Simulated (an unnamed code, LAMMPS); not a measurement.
## Free surface of liquid methanol at 300 K (192 atoms): a reference run and its variants

The cell holds 192 atoms: 32 C, 32 O and 128 H. Cell: a = 11.901 Å, b = 11.901 Å, c = 27.216 Å, α = 90.0°, β = 90.0°, γ = 90.0°. 32 methanol placed at random, at 0.79 g/cm³, as a film with 12 Å of vacuum; overlaps pushed apart, then 10 ps at 340 K with MMFF94 bonds, angles, torsions, charges and radii (Halgren, J. Comput. Chem. 17, 490 (1996)) in harmonic and 12-6 forms. Snapshot after 20 ps at 300 K and fixed volume. Vacuum lies along c.

Geometry: as in the input.

Reference run: Kohn-Sham DFT, PBE+D3(BJ), PAW (set soft_2), plane waves (unnamed code), cutoff 420 eV, Γ point, fermi-dirac smearing of 0.025 eV.

* r.m.s. force component: 0.8497 eV/Å
* gap (highest filled to lowest empty level): 4.084 eV
* SCF cycles: 8
* time: 65 s on 4 threads of Arm Neoverse V2, shared host

**Question.** The same geometry is run again with each of these changes. How far do the results move, and how long does each run take?
- support functions low
- functional LDA (no dispersion)
- functional PBE0+D3(BJ)
- cutoff 300 eV
- functional HSE06+D3(BJ)
- dispersion D3(BJ)+ATM
- own harder PAW set (930 eV)
- hamiltonian.xc = "rpbe"

Each row is set against the plane-wave reference (Kohn-Sham DFT, PBE+D3(BJ), PAW (set soft_2), plane waves; r.m.s. force component 0.850 eV/Å). Energies are set beside the reference only for runs with its functional, potentials and electron count. Times are for 4 threads of Arm Neoverse V2, shared host. The reference's time includes ELF and grids, which some other runs skip.

```csv
run,"Δ force, r.m.s. (meV/Å)",share of r.m.s. force (%),Δ energy (meV/atom),Δ gap (eV),cycles,time,host memory (GiB)
reference,-,-,-,-,8,65 s,4.4
support functions low,9.23,1.09,-4.42,0.001,14,3.9 min,6.7
functional LDA (no dispersion),250,29.4,-,-0.192,9,60 s,4.1
functional PBE0+D3(BJ),256,30.1,-,2.25,16,15 min,11
cutoff 300 eV,82.2,9.68,121,-0.0192,9,38 s,2.9
functional HSE06+D3(BJ),255,30.1,-,1.54,16,14 min,11
dispersion D3(BJ)+ATM,0.421,0.0495,-,0,8,60 s,4.4
own harder PAW set (930 eV),11.3,1.33,-,0.0028,11,6 min,13
hamiltonian.xc = "rpbe",72.2,8.50,-,-0.079,9,59 s,4.4
```

Among the changes of functional, dispersion, potentials or spin set against this reference that can be judged, functional PBE0+D3(BJ) moves the forces most, by 256 meV/Å r.m.s. (30 %). Left aside here: hamiltonian.xc = "rpbe" (72 meV/Å). Among numerical settings the force difference runs from 9.2 meV/Å (support functions low) to 82 meV/Å (cutoff 300 eV). At 192 atoms the run with support functions low takes roughly 3.6 times the time of plane waves (whose run also made extra analyses, so the like-for-like ratio is larger), in 14 SCF cycles against 8. Differences between support functions and plane waves include what basis error the plane-wave run still has. The gap changes by +2.25 eV with PBE0 (besides, the parameters of the dispersion term change with the functional). 

[Logs are printed without paths, hosts, clocks, repeated set-up lines and the standing remarks that a program may print on its own settings, such as how far it seeks lower states.]

[Hosts, paths, dates, database ids (printed as entryN), source tags and the programs' standing remarks are cut or masked in the printed files.]

[The MMFF94 radii named for the starting cell were scaled by 0.96; in molecules described by MMFF94, hydrogen bound to N, O or S took a small fixed 12-6 site in their place.]
